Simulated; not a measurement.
# TbTe3: parallel and opposed starts

A self-consistent run ends on one state, which hangs on the start. Several orders of TbTe3 are therefore started and their energies compared.

Main program and level: unnamed code; PBE with U = 6 eV on Tb f; plane-wave spin-polarised DFT, collinear, default PAW files, self-consistent single point.

In doubt: a part-filled 4f shell, where there is one, can sit in one of many states, so energies may not be the lowest and differences between runs may mislead.

## Step 1: The starting structure

It takes space group Cmcm (No. 63, orthorhombic). Conventional cell: a = 4.337 Å, b = 26.331 Å, c = 4.339 Å, α = 90.00°, β = 90.00°, γ = 90.00°. Nearest to Tb lie 9 Te at 3.21 to 3.33 Å. Nearest to Te lie 4 Te at 3.07 Å and 2 Tb at 3.33 Å. Nearest to Te lie 5 Tb at 3.21 Å. Farther neighbours and most contacts between anions are not listed.

## Step 2: Start 1: ferro ++

The first start has every moment pointing the same way.

input.yaml reads:

```yaml
crystal:
  lattice:
    - [2.1684922655, -13.1655424532, 0.0]
    - [2.1684922655, 13.1655424532, 0.0]
    - [0.0, 0.0, 4.33865721]
  atoms:
    - { symbol: Tb, position: [0.17121879, 0.82878121, 0.75], spin: 6.0 }
    - { symbol: Tb, position: [0.82878121, 0.17121879, 0.25], spin: 6.0 }
    - { symbol: Te, position: [0.92464597, 0.07535403, 0.75] }
    - { symbol: Te, position: [0.07535403, 0.92464597, 0.25] }
    - { symbol: Te, position: [0.57533247, 0.42466753, 0.75] }
    - { symbol: Te, position: [0.42466753, 0.57533247, 0.25] }
    - { symbol: Te, position: [0.29318281, 0.7068172, 0.75] }
    - { symbol: Te, position: [0.7068172, 0.29318281, 0.25] }
magnetization:
  spin_polarized: true
kpoints:
  mp_grid: { grid: [6, 6, 6] }
hamiltonian:
  xc: pbe
  hubbard: { sites: [{ species: Tb, l: f, u_eff: 6.0 }] }
scf:
  occupations: { method: fermi_dirac, width: 0.1 }
checkpoint:
  write: ground.run
  compress: false
  write_wavefunctions: false
  write_every: 100000
```

Command:

```sh
$ dft run input.yaml --threads 4 --pin off --max-ram 8192MiB --backend cpu --events-out ev --progress --plain --runs-dir out
```

Numbers of over 12 decimals in the logs are rounded to 6 here.

The log of the run:

```text
basis.fft_grid_basis auto: the FFT boxes are laid along the combinations [[1, 1, 0], [0, 1, 0], [0, 0, 1]] of the cell's own vectors, 4.337, 13.343 and 4.339 Å long. The dense box has 30×90×30 points. Along the cell's own vectors, as sized, it would have 90×90×30, 3.00 times as many. Of the 8 symmetry operations that the crystal satisfies within crystal.symmetry.tolerance (time reversal apart; of a slab, those that k [...]
Tb: projections on atomic orbitals take those of the free atom [Kr 4d10] 4f9 5s2 5p6 5d0 6s2, of charge +0.00 (hamiltonian.pseudopotentials.projection_atoms); the dataset's partial waves leave at most 4.5e-4 of an orbital's norm unspanned inside its sphere
Te: projections on atomic orbitals take those of the free atom [Kr] 4d10 5s2 5p4, of charge +0.00 (hamiltonian.pseudopotentials.projection_atoms); the dataset's partial waves leave at most 7.8e-6 of an orbital's norm unspanned inside its sphere
Engine: dft, aarch64-unknown-linux-gnu
Pseudopotentials: kind: paw
Pseudopotential: Tb, paw, valence charge 19, recommended cutoff 420 eV (normal), Tb.paw
Pseudopotential: Te, paw, valence charge 16, recommended cutoff 420 eV (normal), Te.paw
Functional definition: PBE
  parameter kappa = 0.804
  parameter beta = 0.066725
  exchange = pbe_x(kappa = kappa, mu = beta*pi^2/3)
  correlation = pbe_c(beta = beta)
Crystal: 8 atoms, lattice volume = 247.732 Å³
Basis set: ecut = 420 eV, 4859 PW (Γ), FFT grids on a1+a2, a2, a3
Bands: 88, of which v1, the nominal top of the filled ones, is band 67 counted from 1 (66 counted from 0)
Symmetry: 8 space group operations
Space group: Cmcm (ITA 63), of the structure as read, at distance tolerance 6.3e-5 Å
Magnetic group: BNS 63.457 (UNI 555), of the structure as read, at distance tolerance 6.3e-5 Å
k-points: 52 of 216
Non-local potential: Tb, projectors of the file, l = 0: 3, l = 1: 2, l = 2: 2, l = 3: 3
Non-local potential: Te, projectors of the file, l = 0: 2, l = 1: 2, l = 2: 2, l = 3: 2
PAW form: soft (Blöchl's): semilocal exchange-correlation on the pseudo side does not see the compensation charge
PAW one-centre angular grid: Tb, 590 points (default); XC on 64 Gauss nodes
PAW one-centre angular grid: Te, 590 points (default); XC on 64 Gauss nodes
Initial density: superposition of atomic densities (chi_scale 0.1, normalization cell)
Initial wavefunctions: pseudopotential atomic-orbital guess
Functional: x = pbe(κ = 0.804, μ = 0.219515), c = pbe(β = 0.066725)
SCF iter   1: F=—  HF=-61772.945503 eV  |F-HF|=—  |Δ(HF+E_count)|=         —  Δρ=4.28e-2 (↑9.79e-3 ↓4.28e-2)  dr2=6.36e0  dr2_m=1.14e0  M=11.989 μB ∫|m|=12.263 μB  β_m=0.30  ethr=3.10e-3  ⟨swp⟩=5.8  Hψ=36338  notcnv=0  defer=176
preconditioner: auto → Kerker (q_TF=auto, 2.463 Å⁻¹)  [metal: Δε(μ)=0.016 eV  Ē_g=7.932 eV  σ=0.100 eV  W_gap=0.04  n_scr=68 (ndim 8)  ℏωp=18.0 eV  f_vac=0.024  D(μ)=1.94/eV (n_scr^D=4)]
spin=Collinear: Kerker preconditioning applied to the charge; magnetization (m = ρ↑ − ρ↓) channel mixes plain (no charge-response kernel on spin).
SCF iter   2: F=—  HF=-61773.348219 eV  |F-HF|=—  |Δ(HF+E_count)|=   4.03e-1  Δρ=3.14e-2 (↑9.62e-3 ↓3.14e-2)  dr2=3.80e0  dr2_m=7.60e-1  M=12.009 μB ∫|m|=12.358 μB  β_m=0.65  ethr=3.10e-3  ⟨swp⟩=2.4  Hψ=13586  notcnv=0  defer=5
SCF iter   3: F=—  HF=-61773.901601 eV  |F-HF|=—  |Δ(HF+E_count)|=   5.53e-1  Δρ=6.15e-3 (↑6.15e-3 ↓4.05e-3)  dr2=1.00e0  dr2_m=4.74e-3  M=12.011 μB ∫|m|=12.539 μB  β_m=0.57  ethr=2.84e-3  ⟨swp⟩=2.9  Hψ=14738  notcnv=0  defer=3
SCF iter   4: F=—  HF=-61773.671113 eV  |F-HF|=—  |Δ(HF+E_count)|=   2.30e-1  Δρ=2.68e-3 (↑1.94e-3 ↓2.68e-3)  dr2=5.55e-1  dr2_m=4.49e-3  M=12.011 μB ∫|m|=12.572 μB  β_m=0.79  ethr=7.47e-4  ⟨swp⟩=3.2  Hψ=20522  notcnv=0  defer=3
SCF iter   5: F=—  HF=-61773.652245 eV  |F-HF|=—  |Δ(HF+E_count)|=   1.89e-2  Δρ=2.21e-3 (↑1.30e-3 ↓2.21e-3)  dr2=1.24e-1  dr2_m=5.16e-3  M=12.008 μB ∫|m|=12.564 μB  β_m=0.85  ethr=4.14e-4  ⟨swp⟩=2.5  Hψ=11940  notcnv=0
SCF iter   6: F=—  HF=-61773.663121 eV  |F-HF|=—  |Δ(HF+E_count)|=   1.09e-2  Δρ=1.14e-3 (↑6.18e-4 ↓1.14e-3)  dr2=1.42e-2  dr2_m=7.28e-4  M=12.004 μB ∫|m|=12.563 μB  β_m=0.93  ethr=9.28e-5  ⟨swp⟩=2.1  Hψ=12409  notcnv=0
SCF iter   7: F=—  HF=-61773.668653 eV  |F-HF|=—  |Δ(HF+E_count)|=   5.53e-3  Δρ=3.29e-4 (↑2.28e-4 ↓3.29e-4)  dr2=4.67e-3  dr2_m=8.84e-5  M=12.000 μB ∫|m|=12.533 μB  β_m=0.96  ethr=1.06e-5  ⟨swp⟩=2.0  Hψ=16932  notcnv=0
SCF iter   8: F=—  HF=-61773.670342 eV  |F-HF|=—  |Δ(HF+E_count)|=   1.69e-3  Δρ=1.16e-4 (↑9.46e-5 ↓1.16e-4)  dr2=1.85e-4  dr2_m=1.59e-6  M=11.997 μB ∫|m|=12.514 μB  β_m=0.98  ethr=3.49e-6  ⟨swp⟩=2.1  Hψ=12189  notcnv=0
SCF iter   9: F=—  HF=-61773.670405 eV  |F-HF|=—  |Δ(HF+E_count)|=   6.31e-5  Δρ=4.51e-5 (↑4.51e-5 ↓4.38e-5)  dr2=8.21e-5  dr2_m=8.50e-8  M=11.997 μB ∫|m|=12.513 μB  β_m=0.99  ethr=1.38e-7  ⟨swp⟩=2.0  Hψ=16713  notcnv=0
Symmetry: 4 space group operations
k-points: 52 of 216 (time reversal used)
Initial density: handed on by an earlier stage of this run
SCF iter   1: F=—  HF=-61773.684557 eV  |F-HF|=—  |Δ(HF+E_count)|=         —  Δρ=1.20e-2 (↑1.58e-4 ↓1.20e-2)  dr2=5.53e-2  dr2_m=8.24e-2  M=11.992 μB ∫|m|=12.510 μB  ethr=7.46e-7  ⟨swp⟩=8.8  Hψ=57131  notcnv=0  defer=303
iteration 1: the SCF starts in the orbital order of the open f shells that the search before it chose, by its bands or by converging an SCF in each of two, with that order's moments; no other order was found more than 0.2 meV higher (one found slightly lower counts as degenerate)
preconditioner: auto → Kerker (q_TF=auto, 2.463 Å⁻¹)  [metal: Δε(μ)=0.015 eV  Ē_g=8.756 eV  σ=0.100 eV  W_gap=0.04  n_scr=68 (ndim 8)  ℏωp=18.0 eV  f_vac=0.035  D(μ)=2.42/eV (n_scr^D=4)]
spin=Collinear: Kerker preconditioning applied to the charge; magnetization (m = ρ↑ − ρ↓) channel mixes plain (no charge-response kernel on spin).
SCF iter   2: F=—  HF=-61773.698318 eV  |F-HF|=—  |Δ(HF+E_count)|=   1.38e-2  Δρ=5.34e-4 (↑5.34e-4 ↓2.52e-4)  dr2=1.10e-2  dr2_m=1.40e-4  M=11.991 μB ∫|m|=12.511 μB  β_m=0.30  ethr=7.46e-7  ⟨swp⟩=5.1  Hψ=25827  notcnv=0
SCF iter   3: F=—  HF=-61773.698089 eV  |F-HF|=—  |Δ(HF+E_count)|=   2.29e-4  Δρ=3.92e-4 (↑3.92e-4 ↓1.97e-4)  dr2=7.96e-3  dr2_m=7.33e-5  M=11.991 μB ∫|m|=12.512 μB  β_m=0.65  ethr=7.46e-7  ⟨swp⟩=1.0  Hψ=9390  notcnv=0
SCF iter   4: F=—  HF=-61773.697498 eV  |F-HF|=—  |Δ(HF+E_count)|=   5.90e-4  Δρ=9.07e-5 (↑9.07e-5 ↓6.59e-5)  dr2=8.33e-4  dr2_m=1.85e-6  M=11.991 μB ∫|m|=12.517 μB  β_m=0.67  ethr=7.46e-7  ⟨swp⟩=2.0  Hψ=12166  notcnv=0
SCF iter   5: F=—  HF=-61773.697441 eV  |F-HF|=—  |Δ(HF+E_count)|=         —  Δρ=8.54e-5 (↑8.54e-5 ↓5.18e-5)  dr2=2.17e-4  dr2_m=2.12e-6  M=11.991 μB ∫|m|=12.518 μB  β_m=0.67  ethr=6.22e-7  ⟨swp⟩=2.0  Hψ=9991  notcnv=0
Mixer restart at iter 5: flushing history
SCF iter   6: F=—  HF=-61773.697430 eV  |F-HF|=—  |Δ(HF+E_count)|=   1.10e-5  Δρ=4.01e-5 (↑4.01e-5 ↓3.26e-5)  dr2=1.55e-4  dr2_m=2.13e-7  M=11.991 μB ∫|m|=12.517 μB  β_m=0.68  ethr=1.62e-7  ⟨swp⟩=2.0  Hψ=10114  notcnv=0
SCF iter   7: F=—  HF=-61773.697424 eV  |F-HF|=—  |Δ(HF+E_count)|=   5.47e-6  Δρ=2.88e-5 (↑2.88e-5 ↓2.56e-5)  dr2=1.07e-4  dr2_m=7.24e-8  M=11.991 μB ∫|m|=12.517 μB  β_m=0.76  ethr=1.16e-7  ⟨swp⟩=2.0  Hψ=9992  notcnv=0
SCF iter   8: F=—  HF=-61773.697417 eV  |F-HF|=—  |Δ(HF+E_count)|=   7.57e-6  Δρ=1.98e-5 (↑1.98e-5 ↓1.20e-5)  dr2=1.74e-5  dr2_m=1.18e-7  M=11.991 μB ∫|m|=12.517 μB  β_m=0.88  ethr=7.96e-8  ⟨swp⟩=2.3  Hψ=10952  notcnv=0
SCF iter   9: F=—  HF=-61773.697415 eV  |F-HF|=—  |Δ(HF+E_count)|=   1.38e-6  Δρ=3.34e-6 (↑3.29e-6 ↓3.34e-6)  dr2=1.18e-7  dr2_m=2.05e-9  M=11.992 μB ∫|m|=12.518 μB  β_m=0.94  ethr=1.30e-8  ⟨swp⟩=2.0  Hψ=10440  notcnv=0
SCF iter  10: F=-61773.697415 eV  HF=-61773.697415 eV  |F-HF|=2.76e-8  |Δ(HF+E_count)|=   5.75e-8  Δρ=1.31e-6 (↑9.25e-7 ↓1.31e-6)  dr2=2.60e-8  dr2_m=5.66e-10  M=11.992 μB ∫|m|=12.518 μB  ethr=7.46e-11  ⟨swp⟩=3.1  Hψ=32141  notcnv=0
SCF 1 converged in 10 iterations: F = -61773.697415 eV  dr2 = 2.60e-8
  greatest PAW one-centre occupation: 0.998 electrons in one spin orbital (limit 2), on the Te atom at site 4 (counted from 0), in its partial waves of l = 2
SCF converged after 19 iterations (9 of them in the search for the orbital order of the open f shells)
Magnetization: 11.9915 μB (72.9958 up, 61.0042 down)
Absolute magnetization: 12.5186 μB (∫|ρ↑−ρ↓|, with the PAW one-centre terms)
Spin contamination: 0.1349 ħ² per cell (⟨S²⟩ above its minimum at these occupations)
Per-site moments (μB) at R_I (Å): [(6.064481, 1.323023), (6.064481, 1.323023), (-0.020147, 1.265262), (-0.020147, 1.265262), (-0.020205, 1.265262), (-0.020205, 1.265262), (-0.058532, 1.323023), (-0.058532, 1.323023)]
Free energy (F): -61773.697415 eV
Harris-Foulkes:  -61773.697415 eV  (|F-HF|=2.76e-8)
Internal energy: -61773.625166 eV  (E = F + TS)
E sigma→0 (E₀):  -61773.661291 eV
Entropy (-TS):   -0.072249 eV (-9.031 meV/atom)
Fermi energy:    10.345830 eV
--- Per-component energies (eV) ---
  E_band       = -1592.728256
  E_kinetic    = 1794.025279
  E_local      = -13641.695688  (includes V_loc(G=0)·N_el)
  E_nonlocal   = -554.989728
  E_hartree    = 7363.798568
  E_xc         = -1129.916327
  E_vxc        = -1042.174336  (∫ρ·V_xc dr)
  E_hubbard    = 0.426298  (on-site DFT+U / exact-exchange correction)
  E_vhub       = -47.179409  (the Hubbard potential's part of the band-sum identity)
  E_paw        = -41393.968912  (= ΣΔE_a)
  E_vpaw       = -2828.313730  (= ΣTr[D̂ρ^β])
  E_aug_tail   = -0.001194  (compensation charges beyond the density's cutoff)
  E_ewald      = -14211.303462
  E_smearing   = -0.072249  (= −TS)
  E_closure    = 0.000000  (closes the sum)
  Σ components = -61773.697415   (vs F -61773.697415, Δ=0.00e0)
--- Band table (eV; the first three rows and the last of 104) ---
  k-point 0 ↑: bands = [... 63 lower, 6.8095, 7.6177, 8.5064, 8.5102, 9.5155, 9.6229, 9.8659, 10.2092, ... 17 higher]
  k-point 1 ↑: bands = [... 63 lower, 6.8478, 7.8071, 8.1419, 8.4526, 8.9388, 9.4242, 9.6849, 9.9933, ... 17 higher]
  k-point 2 ↑: bands = [... 63 lower, 7.7967, 7.8129, 8.1071, 8.3652, 8.7899, 8.7937, 8.9493, 9.5901, ... 17 higher]
  k-point 51 ↓: bands = [... 63 lower, 9.9633, 12.1422, 12.1422, 12.1715, 12.1715, 12.1795, 12.1795, 12.5941, ... 17 higher]
Occupation matrices written to <dir>
```

It took 2.9 min on 4 threads of Arm Neoverse V2, shared host; peak memory 2.2 GiB.

In the SCF lines HF is the Harris–Foulkes energy and dr2 the Hartree energy of the density residual, in eV; the loop may stop once dr2 is under the threshold and the program's other checks hold. Hψ counts applications of the Hamiltonian.

Site moment by atom:

```tsv
atom	site moment (μB)
Tb1	6.06
Tb2	6.06
Te3	-0.02
Te4	-0.02
Te5	-0.02
Te6	-0.02
Te7	-0.06
Te8	-0.06
```

The run ends ferromagnetic, with moments up to 6.06 μB.

(Part 1 of 3 ends here.)

[Logs and program files are shortened in this print: banners, set-up blocks, solver, clock and traceback lines can be left out without a mark of their own.]

[Logs are printed without paths, hosts, clocks, repeated set-up lines and the standing remarks that a program may print on its own settings, such as how far it seeks lower states.]

[Hosts, paths, dates, database ids (printed as entryN), source tags and the programs' standing remarks are cut or masked in the printed files.]

[Where a cell is said to come from a database of computed structures, the database is the Materials Project.]
